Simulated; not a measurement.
# Rb2NiF4: paramagnetic NMR shifts

Aim: the shifts that the unpaired electrons of Ni give to the NMR lines of 19F and 87Rb in Rb2NiF4 at 340 K.

Program: an electronic-structure code. Level of theory: DFT, PBEsol+U, plane-wave PAW, default files (PAW set soft_2), collinear spin, scalar-relativistic. Results are calculated unless marked as measured.

## (1) Set-up

Symmetry: I4/mmm, No. 139, tetragonal system. Conventional cell: a = 4.084 Å, b = 4.084 Å, c = 13.658 Å, α = 90.00°, β = 90.00°, γ = 90.00°. Nearest to Rb lie 9 F at 2.84 to 2.89 Å. Nearest to Ni lie 6 F at 2.00 to 2.04 Å. F has 1 Ni at 2.00 Å and 5 Rb at 2.84 to 2.89 Å nearest. Nearest to F lie 2 Ni at 2.04 Å and 4 Rb at 2.85 Å. Nearest to F lie 2 Ni at 2.04 Å and 4 Rb at 2.85 Å. Farther neighbours and most contacts between anions are not listed.

Coordinates:

```cif
data_structure
_symmetry_space_group_name_H-M 'P 1'
_symmetry_Int_Tables_number 1
_cell_length_a 8.1674
_cell_length_b 4.0837
_cell_length_c 7.4142
_cell_angle_alpha 105.986
_cell_angle_beta 105.986
_cell_angle_gamma 90.000
_cell_volume 227.76
loop_
_atom_site_label
_atom_site_type_symbol
_atom_site_fract_x
_atom_site_fract_y
_atom_site_fract_z
_atom_site_occupancy
Rb1 Rb 0.17713 0.35426 0.70852 1
Rb2 Rb 0.67713 0.35426 0.70852 1
Rb3 Rb 0.32287 0.64574 0.29148 1
Rb4 Rb 0.82287 0.64574 0.29148 1
Ni5 Ni 0.00000 0.00000 0.00000 1
Ni6 Ni 0.50000 0.00000 0.00000 1
F7 F 0.07332 0.14664 0.29327 1
F8 F 0.57332 0.14664 0.29327 1
F9 F 0.42668 0.85336 0.70673 1
F10 F 0.92668 0.85336 0.70673 1
F11 F 0.25000 0.00000 0.00000 1
F12 F 0.75000 0.00000 0.00000 1
F13 F 0.00000 0.50000 0.00000 1
F14 F 0.50000 0.50000 0.00000 1
```

The cell is a computed entry of the Materials Project; it need not be the form that is stable at ambient conditions. The run's cell holds 14 atoms, a multiple of the primitive cell, so that one ion can be reversed against another. The atoms were relaxed beforehand at this level of theory at fixed cell, with all moments parallel.

## (2) All moments parallel

The hyperfine field is read from the state with all Ni moments parallel, which stands for the saturated paramagnet. A Hubbard U holds the open shell closer to the ion than the plain functional does, which changes how much spin reaches the ligands.

input.yaml reads:

```yaml
crystal:
  lattice:
    - [0.0, -8.1674192, 0.0]
    - [4.0837096, 0.0, 0.0]
    - [-2.0418548, 2.0418548, 6.8287719]
  atoms:
    - { symbol: Rb, position: [0.1771289781, 0.3542578276, 0.7085156552] }
    - { symbol: Rb, position: [0.6771289781, 0.3542578276, 0.7085156552] }
    - { symbol: Rb, position: [0.3228710219, 0.6457421724, 0.2914843448] }
    - { symbol: Rb, position: [0.8228710219, 0.6457421724, 0.2914843448] }
    - { symbol: Ni, position: [0.0, 0.0, 0.0], spin: 2.0 }
    - { symbol: Ni, position: [0.5, 0.0, 0.0], spin: 2.0 }
    - { symbol: F, position: [0.0733177734, 0.146635704, 0.293271408] }
    - { symbol: F, position: [0.5733177734, 0.146635704, 0.293271408] }
    - { symbol: F, position: [0.4266822266, 0.853364296, 0.706728592] }
    - { symbol: F, position: [0.9266822266, 0.853364296, 0.706728592] }
    - { symbol: F, position: [0.25, 0.0, 0.0] }
    - { symbol: F, position: [0.75, 0.0, 0.0] }
    - { symbol: F, position: [0.0, 0.5, 0.0] }
    - { symbol: F, position: [0.5, 0.5, 0.0] }
magnetization:
  spin_polarized: true
kpoints:
  mp_grid: { grid: [3, 6, 6] }
scf:
  lower_state_search: "off"
  occupations: { method: fermi_dirac, width: 0.02 }
hamiltonian:
  xc: pbesol
  hubbard: [{ species: Ni, l: d, u_eff: 5 }]
output:
  efg:
    contact_densities: true
    quadrupole_moments_barn: { Rb: 0.1335, Ni: 0.162 }
  forces: false
  write_density: true
  write_potential: true
  elf: true
  volumetric_format: npy
```

The run is started by

```bash
dft run input.yaml --threads 4 --pin off --max-ram 8192MiB --backend cpu --events-out ev --progress --plain --runs-dir out
```

Numbers of over 12 decimals in the logs are rounded to 6 here.

Output:

```text
[a pick of lines, long numbers rounded; other set-up, energy and force rows are left out]
Functional definition: PBEsol
Crystal: 14 atoms, lattice volume = 227.763 Å³
Basis set: ecut = 420 eV, 4463 PW (Γ)
Symmetry: 8 space group operations
Magnetic group: BNS 139.531 (UNI 1191), of the structure as read, at distance tolerance 6.1e-5 Å
k-points: 34 of 108
Functional: x = pbesol(κ = 0.804, μ = 0.123457), c = pbesol(β = 0.046)
SCF iter   1: F=—  HF=-30930.803486 eV  |F-HF|=—  |Δ(HF+E_count)|=         —  Δρ=2.55e-1 (↑1.28e-1 ↓2.55e-1)  dr2=2.44e2  dr2_m=1.50e1  M=0.617 μB ∫|m|=0.637 μB  β_m=0.30  ethr=3.10e-3  ⟨swp⟩=7.7  Hψ=22406  notcnv=0  defer=62
preconditioner: auto → Kerker (q_TF=auto, 2.478 Å⁻¹)  [metal: Δε(μ)=0.003 eV  Ē_g=13.856 eV  σ=0.020 eV  W_gap=0.04  n_scr=62 (ndim 8)  ℏωp=25.1 eV  f_vac=0.038  D(μ)=18.78/eV (n_scr^D=232)]
SCF iter   2: F=—  HF=-30889.066793 eV  |F-HF|=—  |Δ(HF+E_count)|=    4.17e1  Δρ=4.68e-2 (↑3.56e-2 ↓4.68e-2)  dr2=9.43e0  dr2_m=8.88e-1  M=4.000 μB ∫|m|=4.025 μB  β_m=0.30  ethr=3.10e-3  ⟨swp⟩=4.0  Hψ=13935  notcnv=0  defer=667
SCF iter   3: F=—  HF=-30888.493139 eV  |F-HF|=—  |Δ(HF+E_count)|=   5.74e-1  Δρ=3.38e-2 (↑2.00e-2 ↓3.38e-2)  dr2=4.71e0  dr2_m=5.35e-1  M=4.000 μB ∫|m|=4.048 μB  β_m=0.30  ethr=3.10e-3  ⟨swp⟩=2.6  Hψ=10973  notcnv=0  defer=705
SCF iter   4: F=—  HF=-30888.794732 eV  |F-HF|=—  |Δ(HF+E_count)|=   3.02e-1  Δρ=1.84e-2 (↑1.20e-2 ↓1.84e-2)  dr2=1.72e0  dr2_m=2.49e-1  M=4.000 μB ∫|m|=4.062 μB  β_m=0.30  ethr=3.10e-3  ⟨swp⟩=2.9  Hψ=10324  notcnv=0  defer=756
SCF iter   5: F=—  HF=-30889.486337 eV  |F-HF|=—  |Δ(HF+E_count)|=   6.92e-1  Δρ=1.45e-2 (↑9.07e-3 ↓1.45e-2)  dr2=1.35e0  dr2_m=1.34e-1  M=4.000 μB ∫|m|=4.072 μB  β_m=0.65  ethr=1.35e-3  ⟨swp⟩=1.7  Hψ=5492  notcnv=0  defer=750
SCF iter   6: F=—  HF=-30890.330490 eV  |F-HF|=—  |Δ(HF+E_count)|=   8.44e-1  Δρ=7.52e-3 (↑7.52e-3 ↓6.53e-3)  dr2=5.62e-1  dr2_m=7.78e-4  M=4.000 μB ∫|m|=4.076 μB  β_m=0.60  ethr=1.05e-3  ⟨swp⟩=3.1  Hψ=9796  notcnv=0  defer=757
SCF iter   7: F=—  HF=-30890.158054 eV  |F-HF|=—  |Δ(HF+E_count)|=   1.72e-1  Δρ=2.91e-3 (↑2.52e-3 ↓2.91e-3)  dr2=2.93e-1  dr2_m=8.99e-4  M=4.000 μB ∫|m|=4.079 μB  β_m=0.72  ethr=4.39e-4  ⟨swp⟩=3.3  Hψ=11052  notcnv=0  defer=740
SCF iter   8: F=—  HF=-30890.103434 eV  |F-HF|=—  |Δ(HF+E_count)|=   5.46e-2  Δρ=1.79e-3 (↑1.68e-3 ↓1.79e-3)  dr2=1.22e-1  dr2_m=8.36e-5  M=4.000 μB ∫|m|=4.075 μB  β_m=0.86  ethr=2.29e-4  ⟨swp⟩=3.2  Hψ=6177  notcnv=0  defer=735
SCF iter   9: F=—  HF=-30890.064813 eV  |F-HF|=—  |Δ(HF+E_count)|=   3.86e-2  Δρ=1.60e-3 (↑1.60e-3 ↓1.50e-3)  dr2=3.49e-2  dr2_m=1.54e-5  M=4.000 μB ∫|m|=4.074 μB  β_m=0.78  ethr=9.53e-5  ⟨swp⟩=3.2  Hψ=8472  notcnv=0  defer=734
SCF iter  10: F=—  HF=-30890.055892 eV  |F-HF|=—  |Δ(HF+E_count)|=   8.92e-3  Δρ=6.11e-4 (↑5.33e-4 ↓6.11e-4)  dr2=8.41e-3  dr2_m=2.58e-5  M=4.000 μB ∫|m|=4.075 μB  β_m=0.89  ethr=2.73e-5  ⟨swp⟩=2.8  Hψ=8795  notcnv=0  defer=731
SCF iter  11: F=—  HF=-30890.057801 eV  |F-HF|=—  |Δ(HF+E_count)|=   1.91e-3  Δρ=5.41e-4 (↑3.14e-4 ↓5.41e-4)  dr2=2.19e-3  dr2_m=5.62e-5  M=4.000 μB ∫|m|=4.076 μB  β_m=0.94  ethr=6.57e-6  ⟨swp⟩=2.5  Hψ=8167  notcnv=0  defer=731
SCF iter  12: F=—  HF=-30890.058459 eV  |F-HF|=—  |Δ(HF+E_count)|=   6.57e-4  Δρ=1.90e-4 (↑1.61e-4 ↓1.90e-4)  dr2=1.89e-4  dr2_m=1.04e-5  M=4.000 μB ∫|m|=4.076 μB  β_m=0.93  ethr=1.71e-6  ⟨swp⟩=2.5  Hψ=8127  notcnv=0  defer=731
SCF iter  13: F=—  HF=-30890.058547 eV  |F-HF|=—  |Δ(HF+E_count)|=   8.84e-5  Δρ=1.03e-4 (↑1.03e-4 ↓9.78e-5)  dr2=5.13e-5  dr2_m=1.14e-7  M=4.000 μB ∫|m|=4.076 μB  β_m=0.87  ethr=1.48e-7  ⟨swp⟩=2.0  Hψ=8459  notcnv=0  defer=731
SCF iter  14: F=—  HF=-30890.058985 eV  |F-HF|=—  |Δ(HF+E_count)|=   4.38e-4  Δρ=2.00e-5 (↑2.00e-5 ↓1.76e-5)  dr2=3.91e-6  dr2_m=2.59e-8  M=4.000 μB ∫|m|=4.076 μB  β_m=0.94  ethr=4.01e-8  ⟨swp⟩=2.0  Hψ=8504  notcnv=0  defer=731
SCF iter  15: F=—  HF=-30890.058992 eV  |F-HF|=—  |Δ(HF+E_count)|=   6.65e-6  Δρ=9.47e-6 (↑9.24e-6 ↓9.47e-6)  dr2=6.54e-7  dr2_m=1.23e-9  M=4.000 μB ∫|m|=4.076 μB  β_m=0.88  ethr=3.05e-9  ⟨swp⟩=2.0  Hψ=8972  notcnv=0  defer=731
SCF iter  16: F=—  HF=-30890.058992 eV  |F-HF|=—  |Δ(HF+E_count)|=   3.17e-7  Δρ=5.55e-6 (↑4.78e-6 ↓5.55e-6)  dr2=1.67e-7  dr2_m=9.72e-10  M=4.000 μB ∫|m|=4.076 μB  β_m=0.93  ethr=5.11e-10  ⟨swp⟩=2.0  Hψ=9061  notcnv=0  defer=731
SCF iter  17: F=-30890.058992 eV  HF=-30890.058992 eV  |F-HF|=2.46e-9  |Δ(HF+E_count)|=   8.53e-8  Δρ=2.03e-6 (↑2.03e-6 ↓2.03e-6)  dr2=2.69e-8  dr2_m=5.58e-11  M=4.000 μB ∫|m|=4.076 μB  ethr=7.81e-11  ⟨swp⟩=12.7  Hψ=23459  notcnv=0
SCF 1 converged in 17 iterations: F = -30890.058992 eV  dr2 = 2.69e-8
SCF converged after 17 iterations
Magnetization: 4.0000 μB (66.0000 up, 62.0000 down)
Absolute magnetization: 4.0732 μB (∫|ρ↑−ρ↓|, with the PAW one-centre terms)
Per-site moments (μB) at R_I (Å): [(0.000376351, 1.169688), (0.000376351, 1.169688), (0.000376351, 1.169688), (0.000376351, 1.169688), (1.733414, 0.826107), (1.733414, 0.826107), (0.035643, 0.826107), (0.035643, 0.826107), (0.035643, 0.826107), (0.035643, 0.826107), (0.054543, 0.842265), (0.054543, 0.842265), (0.054543, 0.842265), (0.054543, 0.842265)]
Free energy (F): -30890.058992 eV
Fermi energy:    6.056563 eV
--- PAW observables at the nuclei: V_zz in 10²¹ V/m², potentials from the cell's mean, atoms counted from 1 ---
  atom   1  Rb V_zz =    +0.217272   η = 0.0000   by run symmetry: allowed   C_q = +0.7014 MHz
            electrostatic potential = -5306.752308 V   contact ρ = 361341.833441 e/Å³   contact ρ_s (e/Å³): all electrons +0.016036, valence +0.016068
  atom   2  Rb V_zz =    +0.217272   η = 0.0000   by run symmetry: allowed   C_q = +0.7014 MHz
            electrostatic potential = -5306.752308 V   contact ρ = 361341.833441 e/Å³   contact ρ_s (e/Å³): all electrons +0.016036, valence +0.016068
  atom   3  Rb V_zz =    +0.217272   η = 0.0000   by run symmetry: allowed   C_q = +0.7014 MHz
            electrostatic potential = -5306.752308 V   contact ρ = 361341.833441 e/Å³   contact ρ_s (e/Å³): all electrons +0.016036, valence +0.016068
  atom   4  Rb V_zz =    +0.217272   η = 0.0000   by run symmetry: allowed   C_q = +0.7014 MHz
            electrostatic potential = -5306.752308 V   contact ρ = 361341.833441 e/Å³   contact ρ_s (e/Å³): all electrons +0.016036, valence +0.016068
  atom   5  Ni V_zz =    -3.604329   η = 0.0000   by run symmetry: allowed   C_q = -14.1187 MHz
            electrostatic potential = -3563.896184 V   contact ρ = 130106.620742 e/Å³   contact ρ_s (e/Å³): all electrons -1.832982, valence +3.480747
  atom   6  Ni V_zz =    -3.604329   η = 0.0000   by run symmetry: allowed   C_q = -14.1187 MHz
            electrostatic potential = -3563.896184 V   contact ρ = 130106.620742 e/Å³   contact ρ_s (e/Å³): all electrons -1.832982, valence +3.480747
  atom   7  F  V_zz =    +6.700499   η = 0.0000   by run symmetry: allowed
            electrostatic potential = -738.027161 V   contact ρ = 3109.364757 e/Å³   contact ρ_s (e/Å³): all electrons +0.295312, valence +0.380825
  atom   8  F  V_zz =    +6.700499   η = 0.0000   by run symmetry: allowed
            electrostatic potential = -738.027161 V   contact ρ = 3109.364757 e/Å³   contact ρ_s (e/Å³): all electrons +0.295312, valence +0.380825
  atom   9  F  V_zz =    +6.700499   η = 0.0000   by run symmetry: allowed
            electrostatic potential = -738.027161 V   contact ρ = 3109.364757 e/Å³   contact ρ_s (e/Å³): all electrons +0.295312, valence +0.380825
  atom  10  F  V_zz =    +6.700499   η = 0.0000   by run symmetry: allowed
            electrostatic potential = -738.027161 V   contact ρ = 3109.364757 e/Å³   contact ρ_s (e/Å³): all electrons +0.295312, valence +0.380825
  atom  11  F  V_zz =   +10.706746   η = 0.0386   by run symmetry: allowed
            electrostatic potential = -737.493702 V   contact ρ = 3109.092059 e/Å³   contact ρ_s (e/Å³): all electrons +0.763592, valence +0.904698
  atom  12  F  V_zz =   +10.706746   η = 0.0386   by run symmetry: allowed
            electrostatic potential = -737.493702 V   contact ρ = 3109.092059 e/Å³   contact ρ_s (e/Å³): all electrons +0.763592, valence +0.904698
  atom  13  F  V_zz =   +10.706751   η = 0.0386   by run symmetry: allowed
            electrostatic potential = -737.493652 V   contact ρ = 3109.092055 e/Å³   contact ρ_s (e/Å³): all electrons +0.763591, valence +0.904697
  atom  14  F  V_zz =   +10.706751   η = 0.0386   by run symmetry: allowed
            electrostatic potential = -737.493652 V   contact ρ = 3109.092055 e/Å³   contact ρ_s (e/Å³): all electrons +0.763591, valence +0.904697
--- Band table (eV; the first three rows and the last of 68) ---
  k-point 0 ↑: bands = ["-98.6587", "-98.6587", "-59.2057", "-59.2055", "-59.2055", "-59.2054", "-59.1071", "-59.1071", "-19.4670", "-19.3570", "-19.3303", "-19.3228", "-16.9087", "-16.7946", "-16.6147", "-16.5730", "-16.0138", "-15.9645", "-15.9599", "-15.9352", "-3.8110", "-3.7662", "-3.6426", "-3.5752", "-3.5005", "-3.5005", "-3.4317", "-3.4317", "-3.4282", "-3.3908", "-3.3629", "-3.2953", "-1.8043", "-0.6610", "- [...]
  k-point 1 ↑: bands = ["-98.6587", "-98.6587", "-59.2057", "-59.2055", "-59.2055", "-59.2054", "-59.1071", "-59.1071", "-19.4581", "-19.3570", "-19.3395", "-19.3227", "-16.9109", "-16.7946", "-16.6147", "-16.5729", "-16.0136", "-15.9694", "-15.9646", "-15.9227", "-3.8085", "-3.7524", "-3.6914", "-3.5330", "-3.5330", "-3.5233", "-3.4441", "-3.3973", "-3.3973", "-3.3908", "-3.3677", "-3.2953", "-1.8043", "-0.6785", "- [...]
  k-point 2 ↑: bands = ["-98.6587", "-98.6587", "-59.2057", "-59.2055", "-59.2055", "-59.2054", "-59.1071", "-59.1071", "-19.4339", "-19.3643", "-19.3570", "-19.3227", "-16.9153", "-16.7946", "-16.6147", "-16.5729", "-16.0136", "-15.9789", "-15.9646", "-15.9069", "-3.8033", "-3.7524", "-3.6914", "-3.5703", "-3.5703", "-3.5233", "-3.4441", "-3.3908", "-3.3774", "-3.3562", "-3.3562", "-3.2953", "-1.8043", "-0.7091", "- [...]
  k-point 33 ↓: bands = ["-96.4134", "-96.4134", "-57.0056", "-57.0056", "-57.0055", "-57.0053", "-56.9221", "-56.9221", "-19.3455", "-19.3248", "-19.3158", "-19.3028", "-16.6095", "-16.5600", "-16.5279", "-16.5163", "-15.9063", "-15.8907", "-15.8878", "-15.8816", "-3.9249", "-3.8656", "-3.8195", "-3.7397", "-3.6951", "-3.6797", "-3.6062", "-3.5671", "-3.5060", "-3.4524", "-3.4049", "-3.3776", "-0.6732", "-0.2789", " [...]
Occupation matrices written to <dir>
```

It took 39 s on 4 threads of Arm Neoverse V1, shared host; peak memory 1.4 GiB.

The cell holds 4.00 μB on 2 Ni, so S = 1.00. The contact field is B = (2μ₀/3) μB ρ_s, 7.769 T for 1 e/Å³, and A_iso = γB/(2πS) sums over all ions. The valence part leaves out the polarisation of the shells that the files keep in the core (H has none; for Li and Na most or all inner electrons count as valence):

```
site  atom  atoms in cell                                  links to Ni  field (T)  valence part (T)  A_iso (MHz)
F(1)     7              4                     bonded to 1 Ni at 2.00 Å       2.29              2.96         92.0
F(2)    11              4                     bonded to 2 Ni at 2.04 Å       5.93              7.03          238
  Rb     1              4  5 Ni through links of 90° (12) and 180° (1)      0.125             0.125         1.74
```

Spin density in the ab plane at fractional z = 0.000, with atoms of Ni and F within 0.2 Å of it.

Ten even steps from '_' (0.0 e/Å³) to '@' (5.4 e/Å³), each cell a mean:
```
**..________________..++--__________________--
..____________________..______________________
______________________________________________
______________________________________________
______________________________________________
______________________________________________
______________________________________________
______________________________________________
______________________________________________
--____________________--..__________________..
@@--________________--@@##..______________..**
```
Columns run along a (8.2 Å), rows up along b (4.1 Å). Atoms in or near the plane, at fractional coordinates: Ni at (0.00, 0.00), Ni at (0.50, 0.00), F at (0.25, 0.00), F at (0.75, 0.00), F at (0.00, 0.50), F at (0.50, 0.50).

(Continued in part 2 of 2.)

[Logs are printed without paths, hosts, clocks, repeated set-up lines and the standing remarks that a program may print on its own settings, such as how far it seeks lower states.]

[Hosts, paths, dates, database ids (printed as entryN), source tags and the programs' standing remarks are cut or masked in the printed files.]
